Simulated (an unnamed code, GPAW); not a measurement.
# Polarisability and absorbance of two-dimensional Te2Mo (model structure)

Wanted: the polarisability per area and the absorbance of a Te2Mo (model structure) sheet. The cell was made here by substitution or stacking, whether or not such a phase is known. The cell is first relaxed with the unnamed code.

Main program and level: GPAW 26.7.0; DFT, revPBE, plane-wave PAW (GPAW data sets), scalar-relativistic, RPA, optical limit.

## 1. The structure

The cell holds 3 atoms: 2 Te and 1 Mo. Cell: a = 3.502 Å, b = 3.502 Å, c = 30.855 Å, α = 90.0°, β = 90.0°, γ = 120.0°. All W replaced by Mo in a single layer of Te2W. Vacuum lies along c. The height across the vacuum is the one that the program set for its solve, not the one typed.

As a file:

```cif
data_structure
_symmetry_space_group_name_H-M 'P 1'
_symmetry_Int_Tables_number 1
_cell_length_a 3.5021
_cell_length_b 3.5021
_cell_length_c 30.8552
_cell_angle_alpha 90.000
_cell_angle_beta 90.000
_cell_angle_gamma 120.000
_cell_volume 327.72
loop_
_atom_site_label
_atom_site_type_symbol
_atom_site_fract_x
_atom_site_fract_y
_atom_site_fract_z
_atom_site_occupancy
Te1 Te 0.00000 0.00000 0.37456 1
Te2 Te 0.00000 0.00000 0.26023 1
Mo3 Mo 0.66667 0.33333 0.31739 1
```

## 2. Relaxation

Spectra hang on bond lengths, so the cell is first brought to its minimum.

This step: DFT, revPBE, plane-wave PAW, default files, scalar-relativistic, relaxation (unnamed code).

The input, input.yaml:

```yaml
crystal:
  lattice:
    - [3.5020648309, -2.9e-09, 0.0]
    - [-1.7510324129, 3.0328771107, 0.0]
    - [0.0, 0.0, 19.58657358]
  atoms:
    - { symbol: Te, position: [0.0, 0.0, 0.59005189] }
    - { symbol: Te, position: [0.0, 0.0, 0.40994811] }
    - { symbol: Mo, position: [0.6666666667, 0.3333333333, 0.5] }
  periodic: [true, true, false]
kpoints:
  mp_grid: { grid: [7, 7, 1] }
scf:
  occupations: { method: fermi_dirac, width: 0.05 }
hamiltonian:
  xc: revpbe
output:
  forces: true
  stress: true
relax:
  f_tol: 0.02
  max_steps: 50
  cell: {}
```

On the command line:

```bash
$ dft run input.yaml --threads 1 --pin off --max-ram 4096MiB --backend cpu --events-out ev --progress --plain --runs-dir out
```

Numbers of over 12 decimals in the logs are rounded to 6 here.

The program printed:

```text
Warning: crystal.periodic: the lattice vector that does not repeat stood 0.000° off the slab's normal, 19.587 Å along it as the deck builds it. The run solves the slab on a vector along the normal, 30.855 Å long, with every atom where it was (on the deck's vector they left 16.06 Å outside them, and the widest stretch free of ions among them is 1.76 Å). A fractional position that the run reports is one of the run's ce [...]
crystal.periodic: the lattice vector that does not repeat stood 0.000° off the slab's normal, 19.587 Å along it as the deck builds it. The run solves the slab on a vector along the normal, 30.855 Å long, with every atom where it was (on the deck's vector they left 16.06 Å outside them, and the widest stretch free of ions among them is 1.76 Å). A fractional position that the run reports is one of the run's cell, which [...]
Engine: dft, aarch64-unknown-linux-gnu
Pseudopotentials: kind: paw
Pseudopotential: Te, paw, valence charge 16, recommended cutoff 420 eV (normal), Te.paw
Pseudopotential: Mo, paw, valence charge 14, recommended cutoff 420 eV (normal), Mo.paw
Functional definition: revPBE
  parameter kappa = 1.245
  parameter beta = 0.066725
  exchange = pbe_x(kappa = kappa, mu = beta*pi^2/3)
  correlation = pbe_c(beta = beta)
Crystal: 3 atoms, lattice volume = 327.724 Å³
Basis set: ecut = 420 eV, 6385 PW (Γ), exchange–correlation on 48×48×432 points (8 copies of the dense FFT grid, shifted against one another)
Bands: 28, of which v1, the nominal top of the filled ones, is band 23 counted from 1 (22 counted from 0)
Symmetry: 12 space group operations
Space group: P-6m2 (ITA 187), of the structure as read, at distance tolerance 6.9e-5 Å
k-points: 8 of 49 (time reversal used)
Non-local potential: Te, projectors of the file, l = 0: 2, l = 1: 2, l = 2: 2, l = 3: 2
Non-local potential: Mo, projectors of the file, l = 0: 3, l = 1: 2, l = 2: 2, l = 3: 1
PAW form: soft (Blöchl's): semilocal exchange-correlation on the pseudo side does not see the compensation charge
PAW frozen core: Te, regenerated for the run's functional, and the local potential with it (the file was generated under x = pbe(κ = 0.804, μ = 0.219515), c = pbe(β = 0.066725))
PAW frozen core: Mo, regenerated for the run's functional, and the local potential with it (the file was generated under x = pbe(κ = 0.804, μ = 0.219515), c = pbe(β = 0.066725))
PAW one-centre angular grid: Te, 590 points (default); XC on 64 Gauss nodes
PAW one-centre angular grid: Mo, 590 points (default); XC on 64 Gauss nodes
Initial density: superposition of atomic densities (neutral atoms: chi_scale 0, normalization atom), corrected by the library's trained network
Initial wavefunctions: pseudopotential atomic-orbital guess
Functional: x = revpbe(κ = 1.245, μ = 0.219515), c = pbe(β = 0.066725)
SCF iter   1: F=—  HF=-18934.269266 eV  |F-HF|=—  |Δ(HF+E_count)|=         —  Δρ=2.52e-3  dr2=1.38e-2  ethr=1.77e-3  ⟨swp⟩=16.6  Hψ=1735  notcnv=0
preconditioner: auto → Resta (q_TF=auto, 1.967 Å⁻¹)  ε∞=2.4  [insulator: Δε(μ)=1.487 eV  Ē_g=7.438 eV  σ=0.050 eV  W_gap=1.00  n_scr=18 (ndim 8)  ℏωp=8.7 eV  f_vac=0.752  D(μ)=0.00/eV (n_scr^D=0)  ε∞_Penn≈2.4  vacuum switching on, ρ_ref=4.0e-3 e/Å³]
SCF iter   2: F=—  HF=-18934.279875 eV  |F-HF|=—  |Δ(HF+E_count)|=   1.06e-2  Δρ=1.73e-3  dr2=1.71e-2  ethr=3.01e-5  ⟨swp⟩=3.2  Hψ=568  notcnv=0  defer=2
SCF iter   3: F=—  HF=-18934.279960 eV  |F-HF|=—  |Δ(HF+E_count)|=   8.52e-5  Δρ=1.08e-3  dr2=4.96e-3  ethr=3.01e-5  ⟨swp⟩=2.8  Hψ=345  notcnv=0  defer=2
SCF iter   4: F=—  HF=-18934.280820 eV  |F-HF|=—  |Δ(HF+E_count)|=   8.60e-4  Δρ=4.39e-4  dr2=5.03e-4  ethr=1.08e-5  ⟨swp⟩=2.6  Hψ=324  notcnv=0  defer=2
SCF iter   5: F=—  HF=-18934.281091 eV  |F-HF|=—  |Δ(HF+E_count)|=   2.71e-4  Δρ=1.09e-4  dr2=3.87e-5  ethr=1.09e-6  ⟨swp⟩=2.9  Hψ=355  notcnv=0  defer=2
SCF iter   6: F=—  HF=-18934.281189 eV  |F-HF|=—  |Δ(HF+E_count)|=   9.74e-5  Δρ=1.88e-5  dr2=9.30e-7  ethr=8.41e-8  ⟨swp⟩=3.6  Hψ=536  notcnv=0  defer=2
SCF iter   7: F=-18934.281190 eV  HF=-18934.281190 eV  |F-HF|=4.25e-8  |Δ(HF+E_count)|=   1.24e-6  Δρ=3.27e-6  dr2=6.48e-8  ethr=2.17e-10  ⟨swp⟩=5.6  Hψ=1295  notcnv=0
SCF 1 converged in 7 iterations: F = -18934.281190 eV  dr2 = 6.48e-8
  greatest PAW one-centre occupation: 0.998 electrons in one spin orbital (limit 2), on the Mo atom at site 2 (counted from 0), in its partial waves of l = 0
relax step   1: F+E_penalty+E_count = -18934.28119010 eV  Δ(F+E_penalty+E_count) = +0.000e0 eV  max|allowed force component| = 1.065e0 eV/Å  Δτ_max = 0.0000 Å  P = +4.548 N/m  Ω = 327.724 Å³  fix = [c, alpha, beta]  reactions: c +0.000 N/m  (7 SCF iters, dr2 threshold 1.00e-7 eV, accepted)
Crystal: 3 atoms, lattice volume = 336.380 Å³
Basis set: ecut = 420 eV, 6517 PW (Γ), exchange–correlation on 48×48×432 points (8 copies of the dense FFT grid, shifted against one another)
Initial density: handed on by an earlier stage of this run
Initial wavefunctions: those handed on with the density
iter 1 solved again at ethr=9.53e-4 eV; its pass at ethr=3.10e-3 eV (dr2=4.38e-1 eV) is discarded
SCF iter   1: F=—  HF=-18934.215982 eV  |F-HF|=—  |Δ(HF+E_count)|=         —  Δρ=7.58e-3  dr2=4.43e-1  ethr=9.53e-4  ⟨swp⟩=1.9  Hψ=1780  notcnv=0
preconditioner: auto → Resta (q_TF=auto, 1.958 Å⁻¹)  ε∞=2.6  [insulator: Δε(μ)=1.130 eV  Ē_g=6.849 eV  σ=0.050 eV  W_gap=1.00  n_scr=18 (ndim 8)  ℏωp=8.6 eV  f_vac=0.737  D(μ)=0.00/eV (n_scr^D=0)  ε∞_Penn≈2.6  vacuum switching on, ρ_ref=3.4e-3 e/Å³]
SCF iter   2: F=—  HF=-18934.296116 eV  |F-HF|=—  |Δ(HF+E_count)|=   8.01e-2  Δρ=1.07e-2  dr2=1.39e0  ethr=9.53e-4  ⟨swp⟩=3.5  Hψ=413  notcnv=0  recentre
SCF iter   3: F=—  HF=-18934.176224 eV  |F-HF|=—  |Δ(HF+E_count)|=   1.20e-1  Δρ=3.62e-3  dr2=6.77e-2  ethr=9.53e-4  ⟨swp⟩=3.5  Hψ=425  notcnv=0  defer=2
SCF iter   4: F=—  HF=-18934.170322 eV  |F-HF|=—  |Δ(HF+E_count)|=   5.90e-3  Δρ=9.85e-4  dr2=5.45e-3  ethr=1.47e-4  ⟨swp⟩=3.0  Hψ=376  notcnv=0  defer=2
SCF iter   5: F=—  HF=-18934.169744 eV  |F-HF|=—  |Δ(HF+E_count)|=   5.78e-4  Δρ=4.31e-4  dr2=1.20e-3  ethr=1.19e-5  ⟨swp⟩=3.4  Hψ=417  notcnv=0  defer=2
SCF iter   6: F=—  HF=-18934.169617 eV  |F-HF|=—  |Δ(HF+E_count)|=   1.27e-4  Δρ=2.17e-4  dr2=3.03e-4  ethr=2.61e-6  ⟨swp⟩=2.0  Hψ=254  notcnv=0  defer=2
SCF iter   7: F=—  HF=-18934.169575 eV  |F-HF|=—  |Δ(HF+E_count)|=   4.15e-5  Δρ=2.44e-5  dr2=5.74e-6  ethr=6.58e-7  ⟨swp⟩=3.0  Hψ=347  notcnv=0  defer=2
SCF iter   8: F=—  HF=-18934.169658 eV  |F-HF|=—  |Δ(HF+E_count)|=   8.26e-5  Δρ=7.56e-6  dr2=2.03e-7  ethr=6.52e-10  ⟨swp⟩=6.0  Hψ=1247  notcnv=0
[...]
iter 1 solved again at ethr=2.40e-4 eV; its pass at ethr=3.10e-3 eV (dr2=1.11e-1 eV) is discarded
SCF iter   1: F=—  HF=-18934.404490 eV  |F-HF|=—  |Δ(HF+E_count)|=         —  Δρ=4.56e-3  dr2=1.12e-1  ethr=2.40e-4  ⟨swp⟩=2.6  Hψ=1752  notcnv=0
preconditioner: auto → Resta (q_TF=auto, 1.952 Å⁻¹)  ε∞=2.5  [insulator: Δε(μ)=1.292 eV  Ē_g=7.001 eV  σ=0.050 eV  W_gap=1.00  n_scr=18 (ndim 8)  ℏωp=8.5 eV  f_vac=0.750  D(μ)=0.00/eV (n_scr^D=0)  ε∞_Penn≈2.5  vacuum switching on, ρ_ref=3.6e-3 e/Å³]
SCF iter   2: F=—  HF=-18934.411210 eV  |F-HF|=—  |Δ(HF+E_count)|=   6.72e-3  Δρ=4.47e-3  dr2=2.12e-1  ethr=2.40e-4  ⟨swp⟩=3.6  Hψ=394  notcnv=0
SCF iter   3: F=—  HF=-18934.389848 eV  |F-HF|=—  |Δ(HF+E_count)|=   2.14e-2  Δρ=1.77e-3  dr2=1.10e-2  ethr=2.40e-4  ⟨swp⟩=3.0  Hψ=400  notcnv=0  defer=1
SCF iter   4: F=—  HF=-18934.388504 eV  |F-HF|=—  |Δ(HF+E_count)|=   1.34e-3  Δρ=4.52e-4  dr2=4.04e-4  ethr=2.40e-5  ⟨swp⟩=2.6  Hψ=359  notcnv=0  defer=2
SCF iter   5: F=—  HF=-18934.388487 eV  |F-HF|=—  |Δ(HF+E_count)|=   1.69e-5  Δρ=9.57e-5  dr2=5.21e-5  ethr=8.77e-7  ⟨swp⟩=3.4  Hψ=443  notcnv=0  defer=2
SCF iter   6: F=—  HF=-18934.388493 eV  |F-HF|=—  |Δ(HF+E_count)|=   6.30e-6  Δρ=2.92e-5  dr2=4.91e-6  ethr=1.13e-7  ⟨swp⟩=3.0  Hψ=380  notcnv=0  defer=2
SCF iter   7: F=—  HF=-18934.388488 eV  |F-HF|=—  |Δ(HF+E_count)|=   5.26e-6  Δρ=6.29e-6  dr2=2.17e-7  ethr=1.07e-8  ⟨swp⟩=2.9  Hψ=363  notcnv=0  defer=2
SCF iter   8: F=—  HF=-18934.388575 eV  |F-HF|=—  |Δ(HF+E_count)|=   8.69e-5  Δρ=1.63e-6  dr2=1.28e-8  ethr=4.71e-10  ⟨swp⟩=3.2  Hψ=436  notcnv=0  defer=2
SCF iter   9: F=—  HF=-18934.388575 eV  |F-HF|=—  |Δ(HF+E_count)|=   1.30e-8  Δρ=2.50e-7  dr2=2.36e-10  ethr=2.78e-11  ⟨swp⟩=3.0  Hψ=405  notcnv=0  defer=2
SCF iter  10: F=—  HF=-18934.388575 eV  |F-HF|=—  |Δ(HF+E_count)|=  5.75e-10  Δρ=1.02e-7  dr2=5.16e-11  ethr=1.00e-12  ⟨swp⟩=3.8  Hψ=474  notcnv=0  defer=2
SCF iter  11: F=—  HF=-18934.388575 eV  |F-HF|=—  |Δ(HF+E_count)|=  2.91e-11  Δρ=5.28e-8  dr2=2.77e-11  ethr=1.00e-12  ⟨swp⟩=10.1  Hψ=1326  notcnv=0
SCF iter  12: F=-18934.388575 eV  HF=-18934.388575 eV  |F-HF|=4.37e-11  |Δ(HF+E_count)|=  4.37e-11  Δρ=6.97e-9  dr2=2.43e-13  ethr=1.00e-12  ⟨swp⟩=7.4  Hψ=1027  notcnv=0
SCF 3 converged in 12 iterations: F = -18934.388575 eV  dr2 = 2.43e-13
relax step   3: F+E_penalty+E_count = -18934.38857481 eV  Δ(F+E_penalty+E_count) = -1.074e-1 eV  max|allowed force component| = 1.662e-1 eV/Å  Δτ_max = 0.0559 Å  P = -0.400 N/m  Ω = 343.323 Å³  energy of the carried Pulay correction = -6.996e-4 eV  fix = [c, alpha, beta]  reactions: c +0.000 N/m  (12 SCF iters, accepted)
[...]
relax step   4: F+E_penalty+E_count = -18934.39078949 eV  Δ(F+E_penalty+E_count) = -2.215e-3 eV  max|allowed force component| = 9.528e-3 eV/Å  Δτ_max = 0.0119 Å  P = -0.079 N/m  Ω = 343.114 Å³  energy of the carried Pulay correction = -6.905e-4 eV  fix = [c, alpha, beta]  reactions: c +0.000 N/m  (6 SCF iters, dr2 threshold 3.00e-7 eV, accepted)
[...]
relax step   5: F+E_penalty+E_count = -18934.39084227 eV  Δ(F+E_penalty+E_count) = -5.279e-5 eV  max|allowed force component| = 1.755e-4 eV/Å  Δτ_max = 0.0001 Å  P = +0.001 N/m  Ω = 342.680 Å³  energy of the carried Pulay correction = -6.714e-4 eV  fix = [c, alpha, beta]  reactions: c +0.000 N/m  (5 SCF iters, dr2 threshold 8.51e-9 eV, accepted)
Initial wavefunctions: pseudopotential atomic-orbital guess (no wavefunctions were taken with the density)
iter 1 solved again at ethr=2.60e-7 eV; its pass at ethr=3.10e-3 eV (dr2=1.20e-4 eV) is discarded
SCF iter   1: F=—  HF=-18934.386894 eV  |F-HF|=—  |Δ(HF+E_count)|=         —  Δρ=1.30e-4  dr2=2.89e-6  ethr=2.60e-7  ⟨swp⟩=6.4  Hψ=2582  notcnv=0
preconditioner: auto → Resta (q_TF=auto, 1.952 Å⁻¹)  ε∞=2.4  [insulator: Δε(μ)=1.346 eV  Ē_g=7.079 eV  σ=0.050 eV  W_gap=1.00  n_scr=18 (ndim 8)  ℏωp=8.5 eV  f_vac=0.749  D(μ)=0.00/eV (n_scr^D=0)  ε∞_Penn≈2.4  vacuum switching on, ρ_ref=3.6e-3 e/Å³]
SCF iter   2: F=—  HF=-18934.389884 eV  |F-HF|=—  |Δ(HF+E_count)|=   2.99e-3  Δρ=6.52e-5  dr2=6.50e-7  ethr=6.28e-9  ⟨swp⟩=4.5  Hψ=539  notcnv=0
SCF iter   3: F=—  HF=-18934.391064 eV  |F-HF|=—  |Δ(HF+E_count)|=   1.18e-3  Δρ=2.82e-5  dr2=7.60e-7  ethr=1.41e-9  ⟨swp⟩=4.8  Hψ=501  notcnv=0
SCF iter   4: F=—  HF=-18934.391354 eV  |F-HF|=—  |Δ(HF+E_count)|=   2.90e-4  Δρ=1.47e-5  dr2=7.51e-7  ethr=1.41e-9  ⟨swp⟩=3.2  Hψ=393  notcnv=0
SCF iter   5: F=—  HF=-18934.391466 eV  |F-HF|=—  |Δ(HF+E_count)|=   1.12e-4  Δρ=1.33e-6  dr2=9.21e-9  ethr=1.41e-9  ⟨swp⟩=3.1  Hψ=336  notcnv=0
SCF iter   6: F=—  HF=-18934.391467 eV  |F-HF|=—  |Δ(HF+E_count)|=   1.20e-6  Δρ=4.48e-7  dr2=8.04e-10  ethr=2.00e-11  ⟨swp⟩=4.0  Hψ=477  notcnv=0
SCF iter   7: F=—  HF=-18934.391467 eV  |F-HF|=—  |Δ(HF+E_count)|=   1.61e-7  Δρ=1.33e-7  dr2=5.15e-11  ethr=1.75e-12  ⟨swp⟩=3.5  Hψ=403  notcnv=0
SCF iter   8: F=-18934.391467 eV  HF=-18934.391467 eV  |F-HF|=1.28e-9  |Δ(HF+E_count)|=   1.01e-7  Δρ=2.02e-8  dr2=1.25e-12  ethr=1.00e-12  ⟨swp⟩=10.1  Hψ=1311  notcnv=0
SCF 6 converged in 8 iterations: F = -18934.391467 eV  dr2 = 1.25e-12
relax step   6: F+E_penalty+E_count = -18934.39146702 eV  Δ(F+E_penalty+E_count) = -6.247e-4 eV  max|allowed force component| = 5.517e-5 eV/Å  Δτ_max = 0.0000 Å  P = -0.003 N/m  Ω = 342.680 Å³  fix = [c, alpha, beta]  reactions: c +0.000 N/m  stress off target by 2.90e-3 N/m on what of the cell is left free  SCF on the basis re-selected at this cell (its energy is not comparable with the rows above)  (8 SCF iters)
basis re-selected at this cell: Δ(F+E_penalty+E_count) = -6.247e-4 eV, ΔP = -0.004 N/m vs the last step (what re-selecting the basis moved, of the pressure what is left beyond the Pulay correction that the steps carried, after the strain that the cell walked since its last selection, with what the two solves' SCF thresholds leave and, on support functions, any second-order correction that the steps lacked; it is no m [...]
SCF converged after 8 iterations
Free energy (F): -18934.391467 eV
Harris-Foulkes:  -18934.391467 eV  (|F-HF|=1.28e-9)
Internal energy: -18934.391466 eV  (E = F + TS)
E sigma→0 (E₀):  -18934.391467 eV
Entropy (-TS):   -0.000001 eV (-0.000 meV/atom)
Fermi energy:    -4.248807 eV
--- Per-component energies (eV) ---
  E_band       = -1356.401404
  E_kinetic    = 801.379957
  E_local      = -104669.885686  (includes V_loc(G=0)·N_el)
  E_nonlocal   = -478.568350
  E_hartree    = 52165.264804
  E_xc         = -431.924396
  E_vxc        = -436.359066  (∫ρ·V_xc dr)
  E_paw        = -12544.184650  (= ΣΔE_a)
  E_vpaw       = -903.497402  (= ΣTr[D̂ρ^β])
  E_aug_tail   = -0.000346  (compensation charges beyond the density's cutoff)
  E_ewald      = 46223.648431
  E_core_change = -0.121230  (= ΣΔE_core)
  E_smearing   = -0.000001  (= −TS)
  E_closure    = -0.000000  (closes the sum)
  Σ components = -18934.391467   (vs F -18934.391467, Δ=0.00e0)
--- Forces (eV/Å), atoms counted from 1 ---
  atom   1  Te    -0.00000000     0.00000000     0.00005517
  atom   2  Te    -0.00000000     0.00000000    -0.00005517
  atom   3  Mo     0.00000000    -0.00000000    -0.00000000
  max |Σ_I F_I| component: 4.63e-18 eV/Å
--- 2D stress c σ (N/m, compression-positive) ---
       -0.002900      -0.000000       0.000000
        0.000000      -0.002900       0.000000
        0.000000       0.000000       0.000000
  P = ½ c Tr σ = -0.0029 N/m
--- Relaxed structure (5 steps of the walk, 4 accepted, 1 SCFs on fresh bases) ---
  F+E_penalty+E_count = -18934.39146702 eV   max|allowed force component| = 5.517e-5 eV/Å   (the final SCF, on the basis selected at the relaxed cell)
  cell:  # Å, volume = 342.6799 Å³
    - [3.581085, -2.9881803845177122e-9, 0.0]
    - [-1.790542, 3.101311, 0.0]
    - [0.0, 0.0, 30.855232]
  atoms:
    - { symbol: Te, position: [-1.233581138454445e-17, -2.4671622769088904e-17, 0.375986] }
    - { symbol: Te, position: [-1.233581138454445e-17, -2.4671622769088904e-17, 0.258803] }
    - { symbol: Mo, position: [0.666667, 0.333333, 0.317395] }
```

Wall time 33 s (1 thread of Arm Neoverse V2, shared host); peak memory 0.46 GiB.

With the open boundary the program solves in a cell lengthened to 30.9 Å along the normal; volumes below are of that cell.

Step by step:

```tsv
step	energy less that of the first step (eV)	largest force component (eV/Å)	volume (Å³)
1	0.0000	1.0646	327.72
2	0.1115	1.4746	336.38
3	-0.1074	0.1662	343.32
4	-0.1096	0.0095	343.11
5	-0.1097	0.0002	342.68
6*	-0.1103	0.0001	342.68
```

Relaxation steps marked * repeat the geometry before them on a plane-wave basis chosen anew for their cell, so energy and pressure can jump there. Relaxation step 2 was tried and not accepted.

The run keeps the 12 symmetry operations that it works with, so distortions that break them were not tested.

```tsv
cell as run	before	after	change
a (Å)	3.502	3.581	+2.3 %
b (Å)	3.502	3.581	+2.3 %
```

The atoms that moved most (Å, along periodic axes as changes of fractional coordinates times the final cell, across vacuum about the mean position):

```tsv
atom	dx	dy	dz	length
Te2	0.000	0.000	-0.044	0.044
Te1	0.000	0.000	0.044	0.044
```

The relaxed structure:

```xyz
3
Lattice="3.5811 0.0000 0.0000 -1.7905 3.1013 0.0000 0.0000 0.0000 30.8552" Properties=species:S:1:pos:R:3
Te    0.0000    0.0000   11.6011
Te    0.0000    0.0000    7.9854
Mo    1.7905    1.0338    9.7933
```

The relaxation ends with a largest force component of 5.5e-5 eV/Å.

(Part 1 of 2 ends here.)

[Machine, clock and banner lines and Python warnings are left out of the logs.]

[Logs are printed without paths, hosts, clocks, repeated set-up lines and the standing remarks that a program may print on its own settings, such as how far it seeks lower states.]

[Hosts, paths, dates, database ids (printed as entryN), source tags and the programs' standing remarks are cut or masked in the printed files.]
